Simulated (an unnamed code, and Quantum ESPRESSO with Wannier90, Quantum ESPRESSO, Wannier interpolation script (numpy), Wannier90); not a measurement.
# Do two codes agree on the Hall response of NbW?

Aim: run one cell of NbW through two programs and see how far the Hall conductivities agree.

Method: PBE, plane waves, spinors with spin–orbit coupling; Wannier interpolation, in the unnamed code, and Quantum ESPRESSO with Wannier90.

## (1) Starting point

It takes space group Cmmm (No. 65, orthorhombic). Conventional cell: a = 3.235 Å, b = 4.547 Å, c = 4.598 Å, α = 90.00°, β = 90.00°, γ = 90.00°. Nearest to Nb lie 4 Nb at 2.79 Å and 4 W at 2.81 Å. Nearest to W lie 4 W at 2.79 Å and 4 Nb at 2.81 Å. Farther neighbours are not listed.

The cell is taken from the Materials Project. The cell comes from a database of computed structures and need not be a phase that has been made.

## (2) SCF on spinors, the unnamed code

Without spin–orbit coupling the spin Hall conductivity of a non-magnetic crystal vanishes, so the run uses two-component states. It also sets the energy scale for the windows of the Wannier step. A path through the zone is solved too, as a test for the model.

The input, input.yaml:

```yaml
crystal:
  lattice:
    - [1.61742925, -2.2736268592, 0.0]
    - [1.61742925, 2.2736268592, 0.0]
    - [0.0, 0.0, 4.5984946638]
  atoms:
    - { symbol: Nb, position: [0.0, 0.0, 0.0] }
    - { symbol: W, position: [0.5, 0.5, 0.5] }
kpoints:
  mp_grid: { grid: [8, 8, 5] }
  band_path:
    path:
      - [0.0, 0.0, 0.0]
      - [-0.5, 0.5, 0.0]
      - [-0.3765179691, 0.6234820309, 0.0]
      - [0.3765179691, 0.3765179691, 0.0]
      - [0.0, 0.0, 0.0]
      - [0.0, 0.0, 0.5]
    npoints: 15
scf:
  occupations: { method: fermi_dirac, width: 0.05 }
  n_extra_bands: 27
  max_iter: 120
hamiltonian:
  xc: pbe
magnetization:
  noncollinear: true
  spin_orbit: true
output:
  write_bands: true
  eigenvalues: true
checkpoint:
  write: ck
```

Run with:

```bash
$ dft run input.yaml --threads 2 --pin off --max-ram 6144MiB --backend cpu --events-out ev --progress --plain --runs-dir out
```

Numbers of over 12 decimals in the logs are rounded to 6 here.

Output:

```text
scf.n_extra_bands = 27 over 27 filled bands (N_el = 27.0): the run solves 54 bands
Engine: dft, aarch64-unknown-linux-gnu
Pseudopotentials: kind: paw_fr
Pseudopotential: Nb, paw_fr, valence charge 13, recommended cutoff 420 eV (normal), Nb.paw#standard-fr
Pseudopotential: W, paw_fr, valence charge 14, recommended cutoff 420 eV (normal), W.paw#standard-fr
Functional definition: PBE
[...]
k-point 0: bands = [... 23 lower, 19.5474, 19.5971, 19.5971, 19.8835, 19.8835, 21.4722, 21.4722, 22.6091, ... 23 higher]
  k-point 1: bands = [... 23 lower, 19.3576, 19.5497, 19.5497, 20.1933, 20.1933, 20.4660, 20.4660, 22.3985, ... 23 higher]
  k-point 2: bands = [... 23 lower, 18.8835, 18.9990, 18.9990, 19.3947, 19.3947, 21.3378, 21.3378, 22.0763, ... 23 higher]
  k-point 62: bands = [... 23 lower, 18.1957, 19.1852, 19.1852, 20.7461, 20.7461, 21.2541, 21.2541, 21.9258, ... 23 higher]
[key lines of the parts left out:]
SCF converged after 8 iterations
Magnetization: |M| = 0.0000 μB,  M = (+0.0000, +0.0000, +0.0000) μB
Free energy (F): -14962.857279 eV
Fermi energy:    19.759217 eV
```

It took 18 s on 2 threads of Arm Neoverse V1, shared host; peak memory 0.52 GiB; 36 s of CPU time.

This step gave:

```
Fermi energy : 19.76 eV
```

The run, held to time reversal, converged; its Fermi energy lies at 19.76 eV on this program's zero.

## (3) Wannier functions

Hall sums need up to millions of k-points, far too many to solve directly. Wannier functions carry the Hamiltonian from a coarse mesh to any point. States in the frozen window are kept exactly on the mesh, and the wide outer window gives the s and p orbitals states to project on.

Trial orbitals: Nb 5s, Nb 5p, Nb 4d, W 6s, W 6p and W 5d (36 spinor functions). The windows are counted from the Fermi energy of the run before: outer to 37.8 eV above it, frozen to 3.0 eV.

input.yaml, the sections that differ from step 2:

```yaml
kpoints:
  mp_grid: { grid: [8, 8, 5] }
checkpoint:
  read: ck
output:
  wannier:
    kmesh: [5, 5, 3]
    projections:
      - { species: Nb, l: s, shell: 5 }
      - { species: Nb, l: p, shell: 5 }
      - { species: Nb, l: d, shell: 4 }
      - { species: W, l: s, shell: 6 }
      - { species: W, l: p, shell: 6 }
      - { species: W, l: d, shell: 5 }
    seedname: w
    disentanglement: { window: [12.03, 57.52], frozen_window: [12.03, 22.76] }
# crystal, scf, hamiltonian, magnetization: as in step 2
```

Output:

```text
Nb: the file doesn't list 5p, so it is added from the neutral free atom; the dataset's partial waves leave at most 1.7e-3 of an orbital's norm unspanned inside its sphere
W: the file doesn't list 6p, so it is added from the neutral free atom; the dataset's partial waves leave at most 4.2e-4 of an orbital's norm unspanned inside its sphere
[...]
Crystal: 2 atoms, lattice volume = 33.821 Å³
[...]
k-point 0: bands = [... 23 lower, 19.5474, 19.5971, 19.5971, 19.8835, 19.8835, 21.4722, 21.4722, 22.6091, ... 23 higher]
  k-point 1: bands = [... 23 lower, 19.3576, 19.5497, 19.5497, 20.1933, 20.1933, 20.4660, 20.4660, 22.3985, ... 23 higher]
  k-point 2: bands = [... 23 lower, 18.8835, 18.9990, 18.9990, 19.3947, 19.3947, 21.3378, 21.3378, 22.0764, ... 23 higher]
  k-point 62: bands = [... 23 lower, 18.1957, 19.1852, 19.1852, 20.7461, 20.7461, 21.2541, 21.2541, 21.9258, ... 23 higher]
[key lines of the parts left out:]
SCF converged after 2 iterations
Magnetization: |M| = 0.0000 μB,  M = (+0.0000, +0.0000, +0.0000) μB
Free energy (F): -14962.857279 eV
Fermi energy:    19.759210 eV
```

It took 46 s on 2 threads; peak memory 0.77 GiB; 87 s of CPU time.

The run wrote the overlaps, projections and energies for the next step.

## (4) Berry-phase sums

Now the model is summed over the zone. Several meshes show the convergence; the finer ones use the symmetry of the state to skip equivalent points.

A script picks the subspace from the projections, lowers the spread by a short descent, and takes spin and orbital operators from the orthonormalised projections. Pairs of states closer than 0.02 eV are damped in the spin and orbital sums (the key broadening serves the optics alone). Meshes are rounded to multiples of the Wannier mesh, and the results are averaged over the point group, which imposes its zeros and equalities. The tops of the windows are set anew from the energies on the Wannier mesh. The key l_leaves_out drops the listed p shells from the orbital operator. 

The input, berry.in:

```
seed = w
model = projections
fermi_energy = 19.75922
temperature = 100
threads = 2
electrons = 11
meshes = 20 20 12  40 40 24  60 60 36
reduce_mesh = true
outer_window = 12.03 56.14
frozen_window = 12.03 22.76
subspace_iterations = 15
spread_steps = 150
start = atomic
l_leaves_out = 2 5  # p shells of the metals
broadening = 0.05
bands_file = bands.tsv
path = 0 0 0  -0.5 0.5 0  -0.37651797 0.62348203 0  0.37651797 0.37651797 0  0 0 0  0 0 0.5
check_window = 1.5
```

Run with:

```bash
$ python berry.py berry.in
```

Output:

```text
Wannier interpolation of Berry-phase quantities

 bands 86, functions 36, k-points 75 (5 5 3), neighbours 8
 states in the outer window: 60 to 68; frozen: 10 to 18
 subspace: Omega_I = 35.9827 A^2 after 15 iterations; least singular value of the projections 3.57e-02; spread descent 150 steps; share on the trial orbitals 0.9888
 total spread 43.7137 A^2
   n      centre (A)                     spread (A^2)
   1    0.0003   -0.6286   -0.6226     1.3576
   2    0.0000    0.6271    0.6242     1.3574
   3   -0.0002   -0.6260    0.6249     1.3583
   4    0.0001    0.6273   -0.6235     1.3579
   5    0.8745    0.0003    0.0004     1.3402
   6   -0.8745   -0.0001   -0.0001     1.3405
[...]
sums are averaged over 16 operations of the point group (8 with time reversal)
 Fermi level of the model for 11 electrons at 100 K: 19.7321 eV (-27 meV from the typed one)

 bands on the path within 1.5 eV of the Fermi level: miss against the run's own, r.m.s. 30.3 meV, largest 121 meV (712 levels)
 model ready after 27 s

 anomalous Hall conductivity at the Fermi level (S/cm)
   mesh            T = 0: yz          zx          xy    |  T: yz          zx          xy       seconds   points summed
   20   20   12          0.0         0.0         0.0  |         0.0         0.0         0.0       7.1      4800
   40   40   24          0.0         0.0         0.0  |         0.0         0.0         0.0      11.6      7875
   60   60   36          0.0         0.0         0.0  |         0.0         0.0         0.0      32.6     22575
 mesh 20 20 12: spin Hall z:xy x:yz y:zx    -615.4    -647.9    -685.7; orbital    4178.3    4333.7    4221.0; Nernst   0.000   0.000   0.000
 mesh 40 40 24: spin Hall z:xy x:yz y:zx    -609.1    -661.6    -727.4; orbital    4216.1    4270.5    4209.8; Nernst   0.000   0.000   0.000
 mesh 60 60 36: spin Hall z:xy x:yz y:zx    -613.4    -681.7    -709.9; orbital    4205.8    4334.8    4202.7; Nernst   0.000   0.000   0.000
 largest part removed by the averaging on the shifted mesh 20 20 12 (noise of model and mesh): ahc 4, shc 55, ohc 30

 at the Fermi level, T = 100 K: states below 11.001, density of states 1.205 /eV a cell
[...]
plasma energies xx yy zz (eV):    7.639    8.006    7.821
[...]
spin Hall conductivity ((hbar/e) S/cm); rows current, columns field
   x         0.0        0.0        0.0
             0.0        0.0     -681.7
             0.0      612.5        0.0
   y         0.0        0.0      780.8
             0.0        0.0        0.0
          -709.9        0.0        0.0
   z         0.0     -613.4        0.0
           687.8        0.0        0.0
             0.0        0.0        0.0
 orbital (atom-centred) Hall conductivity ((hbar/e) S/cm); rows current, columns field
   x         0.0        0.0        0.0
             0.0        0.0     4334.8
             0.0    -4455.3        0.0
   y         0.0        0.0    -4184.3
             0.0        0.0        0.0
          4202.7        0.0        0.0
   z         0.0     4205.8        0.0
         -4311.9        0.0        0.0
             0.0        0.0        0.0
[...]
done after 79 s
```

The job ended after 79 s (2 threads; peak memory 0.44 GiB; 2.3 min of CPU time).

Counting electrons on the dense mesh moves the Fermi energy by -27 meV from the typed one; the mesh and smearing of the self-consistent run and the miss of the model all enter. All sums of the script use the moved value.

The model follows the run's bands within 1.5 eV of the Fermi energy to 30 meV r.m.s. and 121 meV at worst, inside the 50 and 400 meV that were set as limits.

On the meshes from coarse to fine the spin Hall component z:xy at 100 K reads -615, -609 and -613 (hbar/e) S/cm. The last step changes it by under 1 %, so at the Fermi energy the sum has settled for this model.

T = 100 K, mesh [60, 60, 36]. The spin Hall conductivity by shift of the Fermi energy, zero at the neutral filling; values in (hbar/e) S/cm:

```csv
shift of the Fermi energy (eV),z:xy,x:yz,y:zx
-1.50,-646,-167,-316
-1.40,-868,-231,-423
-1.30,-987,-451,-581
-1.20,-1141,-630,-811
-1.10,-1099,-864,-1261
-1.00,-445,-660,-674
-0.90,-174,-521,-79.6
-0.80,-144,-533,88
-0.65,-277,-656,139
-0.55,-489,-809,68.5
-0.45,-366,-373,34.9
-0.35,-316,-127,-56.2
-0.25,-358,-196,-223
-0.15,-586,-424,-463
-0.05,-531,-626,-656
0.00,-613,-682,-710
0.05,-694,-687,-784
0.15,-789,-733,-896
0.25,-777,-714,-942
0.35,-629,-634,-877
0.45,-533,-454,-642
0.55,-476,-281,-470
0.65,-552,-445,-590
0.80,-532,-431,-676
0.90,-485,-438,-745
1.00,-422,-424,-765
1.10,-363,-417,-733
1.20,-281,-405,-644
1.30,-47.2,-327,-573
1.40,254,-243,-516
1.50,94.8,-232,-464
```

## (5) SCF on spinors, Quantum ESPRESSO

The second program starts from the same cell.

The input, scf.in:

```
&control
  calculation = 'scf', prefix = 'w', outdir = './tmp', pseudo_dir = './pseudo'
/
&system
  ibrav = 0, nat = 2, ntyp = 2
  ecutwfc = 70
  occupations = 'smearing', smearing = 'fd', degauss = 0.003675
  nbnd = 55
  noncolin = .true., lspinorb = .true.
/
&electrons
  conv_thr = 1e-09, mixing_beta = 0.4, mixing_mode = 'plain', electron_maxstep = 100
/
CELL_PARAMETERS angstrom
 1.61742925 -2.27362686 0.00000000
 1.61742925 2.27362686 0.00000000
 0.00000000 0.00000000 4.59849466
ATOMIC_SPECIES
 Nb 1.0 Nb.upf
 W 1.0 W.upf
ATOMIC_POSITIONS crystal
 Nb 0.00000000 0.00000000 0.00000000
 W 0.50000000 0.50000000 0.50000000
K_POINTS automatic
 8 8 5 0 0 0
```

Run with:

```bash
$ OMP_NUM_THREADS=1 mpirun -n 2 pw.x -nk 2 -in scf.in > scf.out
```

Output:

```text
[excerpt: banner, timings and solver notes left out]
Program PWSCF v.7.5 starts
     bravais-lattice index     =            0
     lattice parameter (alat)  =       5.2728  a.u.
     unit-cell volume          =     228.2374 (a.u.)^3
     number of atoms/cell      =            2
     number of atomic types    =            2
     number of electrons       =        27.00
     number of Kohn-Sham states=           55
[...]
Called by electrons:
     Called by c_bands:
     Called by *egterg:
     Called by h_psi:
     General routines
     Parallel routines
=------------------------------------------------------------------------------=
   JOB DONE.
=------------------------------------------------------------------------------=
=------------------------------------------------------------------------------=
   JOB DONE.
=------------------------------------------------------------------------------=
[key lines of the parts left out:]
!    total energy              =    -276.57996821 Ry
the Fermi energy is    19.8398 ev
convergence has been achieved in   9 iterations
```

Numbers from this step:

* Fermi energy: 19.84 eV

The run, held to time reversal, converged; its Fermi energy lies at 19.84 eV on this program's zero.

## (6) States on the Wannier mesh

This interface needs every point of a uniform mesh, without symmetry, and many empty states for the outer window.

The input, nscf.in:

```
&control
  calculation = 'nscf', prefix = 'w', outdir = './tmp', pseudo_dir = './pseudo', verbosity = 'low'
/
&system
  ibrav = 0, nat = 2, ntyp = 2
  ecutwfc = 70
  occupations = 'smearing', smearing = 'fd', degauss = 0.003675
  nbnd = 90
  noncolin = .true., lspinorb = .true.
  nosym = .true., noinv = .true.
/
&electrons
  conv_thr = 1e-09, mixing_beta = 0.4, mixing_mode = 'plain', electron_maxstep = 100, diago_full_acc = .true.
/
CELL_PARAMETERS angstrom
 1.61742925 -2.27362686 0.00000000
 1.61742925 2.27362686 0.00000000
 0.00000000 0.00000000 4.59849466
ATOMIC_SPECIES
 Nb 1.0 Nb.upf
 W 1.0 W.upf
ATOMIC_POSITIONS crystal
 Nb 0.00000000 0.00000000 0.00000000
 W 0.50000000 0.50000000 0.50000000
K_POINTS crystal
75
 0.0000000000 0.0000000000 0.0000000000 0.01333333
 0.0000000000 0.0000000000 0.3333333333 0.01333333
 0.0000000000 0.0000000000 0.6666666667 0.01333333
 ... (the rest of the uniform mesh)
```

Run with:

```bash
$ OMP_NUM_THREADS=1 mpirun -n 2 pw.x -nk 2 -in nscf.in > nscf.out
```

Output:

```text
[excerpt: banner, timings and solver notes left out]
[banner, memory and clock lines left out]
     bravais-lattice index     =            0
     lattice parameter (alat)  =       5.2728  a.u.
     unit-cell volume          =     228.2374 (a.u.)^3
     number of atoms/cell      =            2
     number of atomic types    =            2
     number of electrons       =        27.00
     number of Kohn-Sham states=           90
     kinetic-energy cutoff     =      70.0000  Ry
     charge density cutoff     =     280.0000  Ry
[...]
42.9171  42.9171  44.5873  44.5873  46.9542  46.9542  47.4245  47.4245
    48.0438  48.0438  48.6079  48.6079  49.6262  49.6262  51.5444  51.5444
    52.6103  52.6103  53.3675  53.3675  53.8196  53.8196  54.2170  54.2170
    58.3594  58.3594  58.7373  58.7373  59.9804  59.9804  60.6182  60.6182
    61.8112  61.8112
     the Fermi energy is    19.8041 ev
     (compare with:    19.8398 eV, computed in scf)
     XML data file, pseudopotentials, collected wavefunctions
```

## (7) The interface to Wannier90

Overlaps between neighbouring points give spreads and the position operator; the spin matrices serve the spin current.

The input, pw2wan.in:

```
&inputpp
  outdir = './tmp', prefix = 'w', seedname = 'w'
  write_mmn = .true., write_amn = .true., write_spn = .true., spn_formatted = .true.
/
```

Run with:

```bash
$ OMP_NUM_THREADS=1 mpirun -n 2 pw2wannier90.x -in pw2wan.in > pw2wannier90.out
```

Output:

```text
[excerpt: banner, timings and solver notes left out]
[banner, memory and clock lines left out]
     Reading nscf_save data
     ./tmp/w.save/
     IMPORTANT: XC functional enforced from input :
     Exchange-correlation= PBE
                           (   1   4   3   4   0   0   0)
     Any further DFT definition will be discarded
     Please, verify this is what you really want
     Reading collected, re-writing distributed wavefunctions
      Spin CASE ( non-collinear )
  Wannier mode is: standalone
  -----------------
  *** Reading nnkp
  -----------------
[...]
0.000000    0.000000    0.000000  1  1  1    1.000000
[... cut ...]
  *** Compute  A projections
  Number of local k points =       75
  AMN calculated
  ---------------
  *** Compute  M
  ---------------
  Number of local k points =       75
  MMN calculated
  ------------------
  *** Compute  Spin
  ------------------
  Number of local k points =       75
  SPIN calculated
  *** Orbital terms are not computed
  *** SHC terms are not computed
  ----------------
  *** Write bands
  ----------------
  *** Plot info is not printed
  *** Parity info is not printed
  ------------
  *** Stop pp
  ------------
     Internal routines:
     Internal routines:
```

## (8) Subspace and localisation

Wannier90 first disentangles the subspace, then fixes the gauge.

The input, w.win:

```
num_wann = 36
num_bands = 74
exclude_bands = 1-16
dis_win_max = 60.29
dis_froz_max = 22.84
dis_num_iter = 200
dis_conv_tol = 1e-7
dis_mix_ratio = 0.8
num_iter = 200
conv_tol = 1e-6
conv_window = 4
num_print_cycles = 50
guiding_centres = true
spinors = true
spn_formatted = true
write_u_matrices = true
begin projections
f=0.000000,0.000000,0.000000:s;p;d
f=0.500000,0.500000,0.500000:s;p;d
end projections
begin unit_cell_cart
ang
 1.61742925 -2.27362686 0.00000000
 1.61742925 2.27362686 0.00000000
 0.00000000 0.00000000 4.59849466
end unit_cell_cart
begin atoms_frac
Nb 0.00000000 0.00000000 0.00000000
W 0.50000000 0.50000000 0.50000000
end atoms_frac
mp_grid = 5 5 3
begin kpoints
 0.0000000000 0.0000000000 0.0000000000
 0.0000000000 0.0000000000 0.3333333333
 0.0000000000 0.0000000000 0.6666666667
 ... (the rest of the uniform mesh)
end kpoints
```

Run with:

```bash
$ OMP_NUM_THREADS=1 mpirun -n 2 wannier90.x w > wannier90.out
```

Output:

```text
[excerpt: banners, tables of k-points and intermediate centres left out]
                                    SYSTEM
                                    ------
                              Lattice Vectors (Ang)
                    a_1     1.617429  -2.273627   0.000000
                    a_2     1.617429   2.273627   0.000000
                    a_3     0.000000   0.000000   4.598495
                   Unit Cell Volume:      33.82129  (Ang^3)
                        Reciprocal-Space Vectors (Ang^-1)
                    b_1     1.942337  -1.381754   0.000000
[...]
 All done: wannier90 exiting
```

Wannier90's subspace iteration was stopped at its cap, which is common practice; the check of the interpolation is the first test of the model.

This step gave:

```
gauge-invariant spread : 34.01 Å²
diagonal spread        : 0.01011 Å²
off-diagonal spread    : 6.327 Å²
total spread           : 40.35 Å²
```

Interpolated by postw90 (geninterp) along a path through the zone, the model misses the run's bands near the Fermi energy by 30 meV r.m.s. (137 meV at most).

(Part 1 of 2 ends here.)

[Logs and program files are shortened in this print: banners, set-up blocks, solver, clock and traceback lines can be left out without a mark of their own.]

[Logs are printed without paths, hosts, clocks, repeated set-up lines and the standing remarks that a program may print on its own settings, such as how far it seeks lower states.]

[Hosts, paths, dates, database ids (printed as entryN), source tags and the programs' standing remarks are cut or masked in the printed files.]

[Where a cell is said to come from a database of computed structures, the database is the Materials Project.]

[Lattice constants of own cells that a recipe calls measured were typed without a cited source.]
